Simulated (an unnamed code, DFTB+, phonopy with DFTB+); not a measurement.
# O (P6_3/mmc): cheap methods against DFT phonons, part 2 of 4

What does a cheap method lose on the vibrations of O (P6_3/mmc)?

unnamed code; DFT PBEsol, scalar-relativistic, plane waves, PAW (first level; the others are named where they enter).

So far. Step 2 (A probe with smearing): No gap opens on this mesh, so smearing is kept; the start stands at -3.1 GPa. Step 5 (Relaxing the cell and atoms): Little changed from the start: no atom moved by 0.005 Å and no cell edge by 0.1 %.

### 6. Tight relaxation

Linear response wants forces and stress near zero, so the relaxation is tightened. Mesh or smearing change with it, which can move the cell a little.

File input.yaml:

```yaml
crystal:
  lattice:
    - [2.4491899172, 3.0e-09, 0.0]
    - [-1.2245949612, 2.1210606855, 0.0]
    - [0.0, 0.0, 9.0331067901]
  atoms:
    - { symbol: O, position: [0.3333333333, 0.6666666667, 0.3166959171] }
    - { symbol: O, position: [0.6666666667, 0.3333333333, 0.6833040829] }
    - { symbol: O, position: [0.6666666667, 0.3333333333, 0.8166959171] }
    - { symbol: O, position: [0.3333333333, 0.6666666667, 0.1833040829] }
kpoints:
  mp_grid: { grid: [18, 18, 4] }
hamiltonian:
  xc: pbesol
scf:
  occupations: { method: methfessel_paxton, width: 0.15 }
output:
  forces: true
  stress: true
  eigenvalues: true
  write_density: true
  write_potential: true
  elf: true
  volumetric_format: npy
relax:
  adjacent_minimum: "off"
  f_tol: 0.001
  max_steps: 60
  cell: { stress_tol: 0.01 }
```

Launch:

```
> dft run input.yaml --threads 2 --pin off --max-ram 5120MiB --backend cpu --events-out ev --progress --plain --runs-dir out
```

Numbers of over 12 decimals in the logs are rounded to 6 here.

The program printed:

```text
[...]
Crystal: 4 atoms, lattice volume = 46.926 Å³
Basis set: ecut = 420 eV, 913 PW (Γ), exchange–correlation on 36×36×128 points (8 copies of the dense FFT grid, shifted against one another)
Bands: 16, of which v1, the nominal top of the filled ones, is band 12 counted from 1 (11 counted from 0)
Symmetry: 24 space group operations
[...]
k-points: 111 of 1296
[...]
SCF iter   1: F=—  HF=-2233.184436 eV  |F-HF|=—  |Δ(HF+E_count)|=         —  Δρ=1.67e-2  dr2=7.81e-2  ethr=1.77e-3  ⟨swp⟩=5.1  Hψ=8213  notcnv=0
[...]
SCF iter   6: F=-2233.162943 eV  HF=-2233.162943 eV  |F-HF|=4.63e-10  |Δ(HF+E_count)|=   1.75e-9  S|Δr|=    0.00e0  Δρ=1.97e-6  dr2=7.37e-10  ethr=1.46e-10  ⟨swp⟩=5.2  Hψ=10340  notcnv=0
SCF 1 converged in 6 iterations: F = -2233.162943 eV  dr2 = 7.37e-10
[...]
relax step   1: F+E_penalty+E_count = -2233.16294288 eV  Δ(F+E_penalty+E_count) = +0.000e0 eV  max|allowed force component| = 8.043e-5 eV/Å  Δτ_max = 0.0000 Å  P = -0.023 GPa  Ω = 46.926 Å³  (6 SCF iters, dr2 threshold 1.00e-7 eV, accepted)
[... from here on, the SCF cycles and remarks between the steps are left out, and one step in 5 is shown ...]
relax step   2: F+E_penalty+E_count = -2233.16291503 eV  Δ(F+E_penalty+E_count) = +2.785e-5 eV  max|allowed force component| = 7.873e-4 eV/Å  Δτ_max = 0.0006 Å  P = +0.001 GPa  Ω = 46.947 Å³  energy of the carried Pulay correction = -4.556e-5 eV  (4 SCF iters, dr2 threshold 8.61e-9 eV, accepted)
relax step   5: F+E_penalty+E_count = -2233.16239886 eV  Δ(F+E_penalty+E_count) = +5.159e-4 eV  max|allowed force component| = 1.025e-3 eV/Å  Δτ_max = 0.0013 Å  P = +0.014 GPa  Ω = 47.103 Å³  energy of the carried Pulay correction = -5.320e-4 eV  (5 SCF iters, dr2 threshold 5.22e-9 eV, accepted)
relax step  10: F+E_penalty+E_count = -2233.16238646 eV  Δ(F+E_penalty+E_count) = +6.272e-4 eV  max|allowed force component| = 5.326e-4 eV/Å  Δτ_max = 0.0014 Å  P = +0.009 GPa  Ω = 47.252 Å³  energy of the carried Pulay correction = -6.431e-4 eV  (5 SCF iters, dr2 threshold 2.97e-9 eV, accepted)
relax step  15: F+E_penalty+E_count = -2233.16237780 eV  Δ(F+E_penalty+E_count) = +7.035e-4 eV  max|allowed force component| = 7.404e-4 eV/Å  Δτ_max = 0.0016 Å  P = +0.007 GPa  Ω = 47.417 Å³  energy of the carried Pulay correction = -7.187e-4 eV  (5 SCF iters, dr2 threshold 2.50e-9 eV, accepted)
relax step  20: F+E_penalty+E_count = -2233.16304464 eV  Δ(F+E_penalty+E_count) = -7.140e-4 eV  max|allowed force component| = 2.421e-4 eV/Å  Δτ_max = 0.0000 Å  P = +0.001 GPa  Ω = 47.579 Å³  stress off target by 1.85e-2 GPa  SCF on the basis re-selected at this cell (its energy is not comparable with the rows above)  (5 SCF iters)
relax step  25: F+E_penalty+E_count = -2233.16272487 eV  Δ(F+E_penalty+E_count) = +3.541e-4 eV  max|allowed force component| = 5.445e-4 eV/Å  Δτ_max = 0.0008 Å  P = +0.002 GPa  Ω = 47.810 Å³  energy of the carried Pulay correction = -3.568e-4 eV  (5 SCF iters, dr2 threshold 6.75e-10 eV, accepted)
relax step  30: F+E_penalty+E_count = -2233.16315762 eV  Δ(F+E_penalty+E_count) = -3.266e-4 eV  max|allowed force component| = 2.449e-4 eV/Å  Δτ_max = 0.0000 Å  P = +0.001 GPa  Ω = 47.925 Å³  stress off target by 1.06e-2 GPa  SCF on the basis re-selected at this cell (its energy is not comparable with the rows above)  (5 SCF iters)
relax step  32: F+E_penalty+E_count = -2233.16309316 eV  Δ(F+E_penalty+E_count) = -2.038e-4 eV  max|allowed force component| = 1.200e-4 eV/Å  Δτ_max = 0.0000 Å  P = +0.000 GPa  Ω = 47.974 Å³  stress off target by 7.73e-3 GPa  SCF on the basis re-selected at this cell (its energy is not comparable with the rows above)  (5 SCF iters)
[...]
SCF converged after 5 iterations
Stability not checked: this state was not tested for a lower state beside it, because cold or Methfessel-Paxton smearing, or corrected tetrahedra, fill the levels in a way that the test cannot read (fill_not_monotonic; see scf.lower_state_search)
Free energy (F): -2233.163093 eV
[...]
Internal energy: -2233.164803 eV  (E = F + TS)
E sigma→0 (E₀):  -2233.163521 eV
Entropy (-TS):   0.001710 eV (0.427 meV/atom)
Fermi energy:    2.274165 eV
[...]
--- Forces (eV/Å), atoms counted from 1 ---
  atom   1  O     -0.00000000     0.00000000     0.00012002
  atom   2  O     -0.00000000    -0.00000000    -0.00012002
  atom   3  O      0.00000000    -0.00000000     0.00012002
  atom   4  O     -0.00000000     0.00000000    -0.00012002
  max |Σ_I F_I| component: 4.07e-20 eV/Å
--- Stress (GPa, compression-positive) ---
       -0.003118       0.000000       0.000000
        0.000000      -0.003118       0.000000
        0.000000       0.000000       0.007729
  P = ⅓ Tr σ = 0.0005 GPa (0.005 kbar)
--- Band table (eV; the first three rows and the last of 111) ---
  k-point 0: bands = [... 8 lower, -2.9021, -2.9021, 3.7248, 3.7248, 3.7281, 3.7281, 7.6433, 10.2196]
  k-point 1: bands = [... 8 lower, -2.9019, -2.9019, 3.7256, 3.7256, 3.7284, 3.7284, 7.8819, 9.5166]
  k-point 2: bands = [... 8 lower, -2.9026, -2.9026, 3.7274, 3.7274, 3.7274, 3.7274, 8.5542, 8.5542]
  k-point 110: bands = [... 8 lower, -4.8335, -4.8335, 1.0285, 1.0285, 1.0292, 1.0292, 12.5998, 12.5998]
--- Relaxed structure (21 steps of the walk, 19 accepted, 11 SCFs on fresh bases) ---
[...]
cell:  # Å, volume = 47.9738 Å³
    - [2.448262, 2.9999731404653365e-9, 0.0]
    - [-1.224131, 2.120257, 0.0]
    - [0.0, 0.0, 9.241821]
  atoms:
    - { symbol: O, position: [0.333333, 0.666667, 0.315189] }
    - { symbol: O, position: [0.666667, 0.333333, 0.684811] }
    - { symbol: O, position: [0.666667, 0.333333, 0.815189] }
    - { symbol: O, position: [0.333333, 0.666667, 0.184811] }
```

Run time: 46 s. Hardware: 2 threads of Intel Xeon Platinum 8488C (Sapphire Rapids), shared host; peak memory 0.44 GiB.

The steps of the relaxation (22 of 32):

```csv
step,energy less that of the first step (eV),largest force component (eV/Å),pressure (GPa),volume (Å³)
1,0.0000,0.0001,-0.02,46.93
2,0.0000,0.0008,0.00,46.95
4*,0.0000,0.0005,0.02,47.01
5,0.0005,0.0010,0.01,47.10
7,0.0006,0.0000,0.01,47.11
8,0.0008,0.0001,0.00,47.14
10,0.0006,0.0005,0.01,47.25
11,0.0010,0.0139,-0.09,47.31
13,0.0008,0.0001,0.00,47.29
14*,-0.0001,0.0001,0.01,47.29
16,0.0007,0.0001,0.00,47.45
17*,-0.0001,0.0003,0.00,47.45
19,0.0006,0.0001,0.00,47.58
20*,-0.0001,0.0002,0.00,47.58
22*,-0.0001,0.0001,0.00,47.68
23,0.0003,0.0006,0.00,47.75
25,0.0002,0.0005,0.00,47.81
26*,-0.0002,0.0004,0.00,47.81
28*,-0.0002,0.0003,0.00,47.87
29,0.0001,0.0003,0.00,47.92
31,0.0001,0.0003,0.00,47.97
32*,-0.0002,0.0001,0.00,47.97
```

Relaxation steps marked * repeat the geometry before them on a plane-wave basis chosen anew for their cell, so energy and pressure can jump there. Other such steps can lie between the rows shown. Relaxation steps 6, 11 were tried and not accepted.

Forces are held to the 24 operations that the run works with; a distortion that breaks them can't arise in this run.

```csv
"conventional cell, symmetrised",before,after,change
a (Å),2.449,2.448,-0.0 %
b (Å),2.449,2.448,-0.0 %
c (Å),9.033,9.242,+2.3 %
volume (Å³/atom),11.73,11.99,+2.2 %
```

The atoms that moved most (Å, as changes of fractional coordinates times the final cell):

```csv
atom,dx,dy,dz,length
O2,0.000,0.000,0.014,0.014
O3,0.000,0.000,-0.014,0.014
O1,0.000,0.000,-0.014,0.014
O4,0.000,0.000,0.014,0.014
```

Worked out from the results:

```yaml
pressure: 4.98e-4 GPa
volume_per_atom: 11.99 Å³
```

The pressure is down to 5.0e-4 GPa, small enough for phonons.

### 7. Linear response in the unnamed code

Linear response needs no supercell and no finite shift, so it serves as the reference.

File input.yaml:

```yaml
crystal:
  lattice:
    - [2.4482615492, 3.0e-09, 0.0]
    - [-1.2241307772, 2.1202566952, 0.0]
    - [0.0, 0.0, 9.2418206663]
  atoms:
    - { symbol: O, position: [0.3333333333, 0.6666666667, 0.3151892397] }
    - { symbol: O, position: [0.6666666667, 0.3333333333, 0.6848107603] }
    - { symbol: O, position: [0.6666666667, 0.3333333333, 0.8151892397] }
    - { symbol: O, position: [0.3333333333, 0.6666666667, 0.1848107603] }
kpoints:
  mp_grid: { grid: [18, 18, 4] }
hamiltonian:
  xc: pbesol
scf:
  occupations: { method: methfessel_paxton, width: 0.15 }
output:
  eigenvalues: true
phonons:
  method: dfpt
  qmesh: [3, 3, 2]
  temperatures: { t_max: 1000, t_step: 50 }
  qpath:
    path:
      - [[0.0, 0.0, 0.0], [0.5, 0.0, 0.0], [0.33333333, 0.33333333, 0.0], [0.0, 0.0, 0.0], [0.0, 0.0, 0.5], [0.5, 0.0, 0.5], [0.33333333, 0.33333333, 0.5], [0.0, 0.0, 0.5]]
      - [[0.5, 0.0, 0.5], [0.5, 0.0, 0.0]]
      - [[0.33333333, 0.33333333, 0.5], [0.33333333, 0.33333333, 0.0]]
    npoints: 12
```

The program printed:

```text
[...]
Crystal: 4 atoms, lattice volume = 47.974 Å³
Basis set: ecut = 420 eV, 913 PW (Γ), exchange–correlation on 36×36×128 points (8 copies of the dense FFT grid, shifted against one another)
Bands: 16, of which v1, the nominal top of the filled ones, is band 12 counted from 1 (11 counted from 0)
Symmetry: 24 space group operations
k-points: 111 of 1296
[...]
SCF iter   1: F=—  HF=-2233.186179 eV  |F-HF|=—  |Δ(HF+E_count)|=         —  Δρ=1.66e-2  dr2=7.95e-2  ethr=1.77e-3  ⟨swp⟩=5.1  Hψ=8216  notcnv=0
[...]
SCF iter   7: F=-2233.163093 eV  HF=-2233.163093 eV  |F-HF|=2.73e-12  |Δ(HF+E_count)|=  4.46e-11  S|Δr|=    0.00e0  Δρ=1.42e-7  dr2=3.68e-12  ethr=1.00e-12  ⟨swp⟩=4.7  Hψ=9321  notcnv=0
SCF 1 converged in 7 iterations: F = -2233.163093 eV  dr2 = 3.68e-12
[...]
NSCF: frozen V_eff on 111 k-points
[...]
DFPT response loops at q = (0, 0, 0) (fractional): preconditioner auto → none (partly filled bands, converged f_vac=0.242); β = 0.50; Broyden in place of MSR1
[...]
SCF converged after 7 iterations
[...]
Free energy (F): -2233.163093 eV
[...]
Internal energy: -2233.164803 eV  (E = F + TS)
E sigma→0 (E₀):  -2233.163521 eV
Entropy (-TS):   0.001710 eV (0.427 meV/atom)
Fermi energy:    2.274164 eV
[...]
--- Band table (eV; the first three rows and the last of 111) ---
  k-point 0: bands = [... 8 lower, -2.9021, -2.9021, 3.7248, 3.7248, 3.7281, 3.7281, 7.6433, 10.2196]
  k-point 1: bands = [... 8 lower, -2.9019, -2.9019, 3.7256, 3.7256, 3.7284, 3.7284, 7.8819, 9.5166]
  k-point 2: bands = [... 8 lower, -2.9026, -2.9026, 3.7274, 3.7274, 3.7274, 3.7274, 8.5542, 8.5542]
  k-point 110: bands = [... 8 lower, -4.8335, -4.8335, 1.0285, 1.0285, 1.0292, 1.0292, 12.5998, 12.5998]
--- Phonons (Γ-DFPT): 2 representative perturbations + reference (Σ response iterations 7) ---
  ASR residual: 8.903e-5 → 0.000e0 eV/Å²; symmetrization residual: 2.400e-7 eV/Å²
  ASR residual per site (eV/Å²): 8.90e-5 8.90e-5 8.90e-5 8.90e-5
  Γ frequencies (cm⁻¹): 0.00 0.00 0.00 4.47 4.47 18.83 493.04 493.04 493.12 493.12 1565.68 1578.74
--- Phonons (arbitrary-q DFPT): 6 irreducible q on the 3×3×2 mesh ---
  q = [0.0000, 0.0000, 0.0000] (star 1, of the zone-centre solve; hermiticity 5.77e-9, symmetrization 2.89e-9): -0.00 0.00 0.00 4.47 4.47 18.83 493.04 493.04 493.12 493.12 1565.68 1578.74
  q = [0.0000, 0.0000, -0.5000] (star 1, 2 solved perturbations in 491 linear systems a pass and spin channel, the states on 353 of 1296 k-point pairs; hermiticity 9.22e-8, symmetrization 1.35e-8): 3.10 3.10 3.10 3.10 13.36 13.36 493.08 493.08 493.08 493.08 1572.22 1572.22
  q = [0.0000, 0.3333, 0.0000] (star 6, 3 solved perturbations on 684 of 1296 k-point pairs; hermiticity 1.59e-7, symmetrization 2.86e-9): -121.34 -121.04 154.65 156.15 177.37 178.03 411.34 413.26 491.49 491.63 1443.01 1446.56
[...]
sum rule: each row above includes the acoustic sum rule's correction from the zone centre's row sums; it moved no ω² by more than (1.23 cm⁻¹)²
  mesh force constants: q→R imaginary residual 1.12e-16; ASR residual 8.903e-5 → 0.000e0 eV/Å²; symmetrization residual 5.684e-14 eV/Å²
  interpolated dispersion: 111 rows × 12 modes
  density of states and harmonic sums: on the 30×30×8 q-mesh, interpolated from the force constants of a 3×3×2 supercell (no non-analytic term)
  largest difference from the sums on the solved wave vectors: F 2.09e-2 eV, S 7.21e-5 and C_V 2.69e-5 eV/K
  zero-point energy: 0.327288 eV/cell   skipped modes (ω ≤ 0): 953, of them read as no rigid motion or as one in doubt: 950 (2.082e0 modes/cell left out, lowest -159.56 cm⁻¹)   left out of the sums: 1.74e-1 of the cell's modes: C_V's classical limit lies that fraction below 3 k_B per atom; for a crystal, a wire or a layer, F and S can be off by more, and a phonons.interpolated_qmesh denser along its periods is the remedy for the sampling
```

The job ended after 3.3 min (2 threads; peak memory 1.5 GiB; 6.4 min of CPU time).

Worked out from the results:

- sum-rule residual before enforcement: 8.90e-5 eV/Å²
- lowest frequency on the path: -159.6 cm⁻¹
- share of modes beyond 3i cm⁻¹ on the dense interpolated mesh: 0.1738
- highest optical zone-centre mode (no LO-TO term): 1579 cm⁻¹
- lowest optical zone-centre mode: 4.47 cm⁻¹
- lowest mode on the q mesh (acoustic ones at the zone centre apart): -121.3 cm⁻¹

Frequencies (cm⁻¹) at each irreducible wavevector; negative means imaginary. Frequencies by wavevector:

```csv
q (fractions),star,mode 1,mode 2,mode 3,mode 4,mode 10,mode 11,mode 12
0 0 0,1,0,0,0,4.47,493.1,1566,1579
0 0 -0.5,1,3.1,3.1,3.1,3.1,493.1,1572,1572
0 0.3333 0,6,-121.3,-121,154.7,156.2,491.6,1443,1447
0 0.3333 -0.5,6,-121.2,-121.2,155.4,155.4,491.6,1445,1445
0.3333 0.3333 0,2,-111.2,-110.7,-110.7,-110.7,404.6,1379,1379
0.3333 0.3333 -0.5,2,-111,-111,-110.7,-110.7,404.1,1379,1379
```

No LO-TO term; unit eigenvectors of the mass-weighted matrix. Modes at Γ:

```csv
mode,frequency (cm⁻¹)
1,0.0
2,0.0
3,0.0
4,4.5
5,4.5
6,18.8
7,493.0
8,493.0
9,493.1
10,493.1
11,1565.7
12,1578.7
```

Displacements in mode 6 (18.8 cm⁻¹), the largest set to 1:
```
O1   0.00  0.00 -1.00
O2   0.00  0.00  1.00
O3   0.00  0.00  1.00
O4   0.00  0.00 -1.00
```

Displacements in mode 12 (1578.7 cm⁻¹), the largest set to 1:
```
O1   0.00  0.00  1.00
O2   0.00  0.00 -1.00
O3   0.00  0.00  1.00
O4   0.00  0.00 -1.00
```

The lowest mode on the 3×3×2 mesh, acoustic ones at Γ apart, is imaginary, 121i cm⁻¹.

### 8. Atoms to rest in the given cell, DFTB+ GFN1-xTB

The cell is kept, and the atoms are brought to rest at this level, so that the force constants belong to its own geometry. Extended tight binding keeps a minimal basis and fitted matrix elements, to save cost against DFT; its parameters were fitted to molecules.

This step: GFN1-xTB tight binding, periodic (DFTB+ 25.1).

File relax.py:

```python
import os
import numpy as np
from ase.io import read, write
from ase.units import Rydberg
from ase.calculators.dftb import Dftb
from ase.constraints import FixSymmetry
from ase.optimize import BFGS

def calculator(label):
    return Dftb(label=label, directory=label, kpts={'size': (18, 18, 4), 'gamma': True}, Hamiltonian_='xTB', Hamiltonian_Method='GFN1-xTB', Hamiltonian_SCCTolerance=1e-8, Hamiltonian_MaxSCCIterations=200, Hamiltonian_Filling='Fermi { Temperature [K] = 1160 }', Hamiltonian_Mixer='Broyden { MixingParameter = 0.1 }')

atoms = read('POSCAR')
atoms.set_constraint(FixSymmetry(atoms))
atoms.calc = calculator('relax')
opt = BFGS(atoms, trajectory='relax.traj')
if not opt.run(fmax=0.002, steps=60):
    raise RuntimeError('relaxation not converged')
print('cell', atoms.cell.cellpar().round(4), 'volume per atom', round(atoms.get_volume() / len(atoms), 4))
atoms.set_constraint()
if not os.environ.get('OMPI_COMM_WORLD_RANK', '0').strip('0'):
    write('POSCAR_relaxed', atoms, format='vasp', direct=True, parallel=False)
```

File POSCAR:

```
O 
 1.0000000000000000
     2.4482615491532553    0.0000000029999731    0.0000000000000000
    -1.2241307771746806    2.1202566951753767    0.0000000000000000
     0.0000000000000000    0.0000000000000000    9.2418206662623561
 O  
   4
Direct
  0.3333333333333333  0.6666666666666666  0.3151892396943545
  0.6666666666666666  0.3333333333333334  0.6848107603056455
  0.6666666666666666  0.3333333333333334  0.8151892396943544
  0.3333333333333333  0.6666666666666666  0.1848107603056453
```

Launch:

```
> OMP_NUM_THREADS=2 python relax.py
```

The program printed:

```text
[clock times left out]
Step          Energy          fmax
BFGS:    0     -498.709959        0.117977
BFGS:    1     -498.709761        0.188416
BFGS:    2     -498.710127        0.000794
cell [  2.4483   2.4483   9.2418  90.      90.     120.    ] volume per atom 11.9934
```

Hardly anything moved in the relaxation; the energy changed by under 0.2 meV an atom.

The free energy falls by 0.0 meV an atom, and the optimiser's largest gradient ends at 7.9e-4 eV/Å.

### 9. Displaced cells, DFTB+ GFN1-xTB

Moving one atom of a 3×3×2 supercell by 0.02 Å and reading all forces gives a row of force constants; symmetry keeps the number of cells small.

File forces.py:

```python
import os
import numpy as np
from ase.io import read, write
from ase.units import Rydberg
from ase.calculators.dftb import Dftb
from glob import glob

def calculator(label):
    return Dftb(label=label, directory=label, kpts={'size': (6, 6, 2), 'gamma': True}, Hamiltonian_='xTB', Hamiltonian_Method='GFN1-xTB', Hamiltonian_SCCTolerance=1e-8, Hamiltonian_MaxSCCIterations=200, Hamiltonian_Filling='Fermi { Temperature [K] = 1160 }', Hamiltonian_Mixer='Broyden { MixingParameter = 0.1 }')

forces = []
for name in sorted(glob('POSCAR-*')):
    atoms = read(name, format='vasp')
    atoms.calc = calculator(name.replace('POSCAR', 'disp'))
    forces.append(atoms.get_forces())
    print(name, 'energy', round(atoms.get_potential_energy(), 6), 'eV  largest force', round(float(abs(forces[-1]).max()), 5), 'eV/A', flush=True)
np.save('forces.npy', np.array(forces))
```

File POSCAR:

```
O 
 1.0000000000000000
     2.4482615264961076    0.0000000000000000    0.0000000000000000
    -1.2241307882480537    2.1202566626199415    0.0000000000000000
     0.0000000000000000    0.0000000000000000    9.2418206999999999
 O  
   4
Direct
  0.3333333333333333  0.6666666666666666  0.3151190000000001
  0.6666666666666666  0.3333333333333333  0.6848810000000001
  0.6666666666666666  0.3333333333333333  0.8151190000000000
  0.3333333333333333  0.6666666666666666  0.1848810000000000
```

File displace.py:

```python
import phonopy
from phonopy.interface.calculator import read_crystal_structure, write_supercells_with_displacements
cell, info = read_crystal_structure('POSCAR', interface_mode='vasp')
ph = phonopy.Phonopy(cell, supercell_matrix=[3, 3, 2], primitive_matrix='P')
ph.generate_displacements(distance=0.02)
write_supercells_with_displacements('vasp', ph.supercell, ph.supercells_with_displacements)
ph.save('phonopy_disp.yaml')
print(len(ph.supercells_with_displacements), 'displaced supercells of', len(ph.supercell), 'atoms')
```

Launch:

```
> python displace.py
> OMP_NUM_THREADS=2 python forces.py
```

The program printed:

```text
POSCAR-001 energy -8976.769443 eV  largest force 1.34031 eV/A
POSCAR-002 energy -8976.768742 eV  largest force 1.49175 eV/A
```

The largest force components lie between 1.3 and 1.5 eV/Å.

(Part 2 of 4 ends here.)

[Host names and launcher messages were left out of these logs when they were recorded.]

[Logs are printed without paths, hosts, clocks, repeated set-up lines and the standing remarks that a program may print on its own settings, such as how far it seeks lower states.]

[Hosts, paths, dates, database ids (printed as entryN), source tags and the programs' standing remarks are cut or masked in the printed files.]
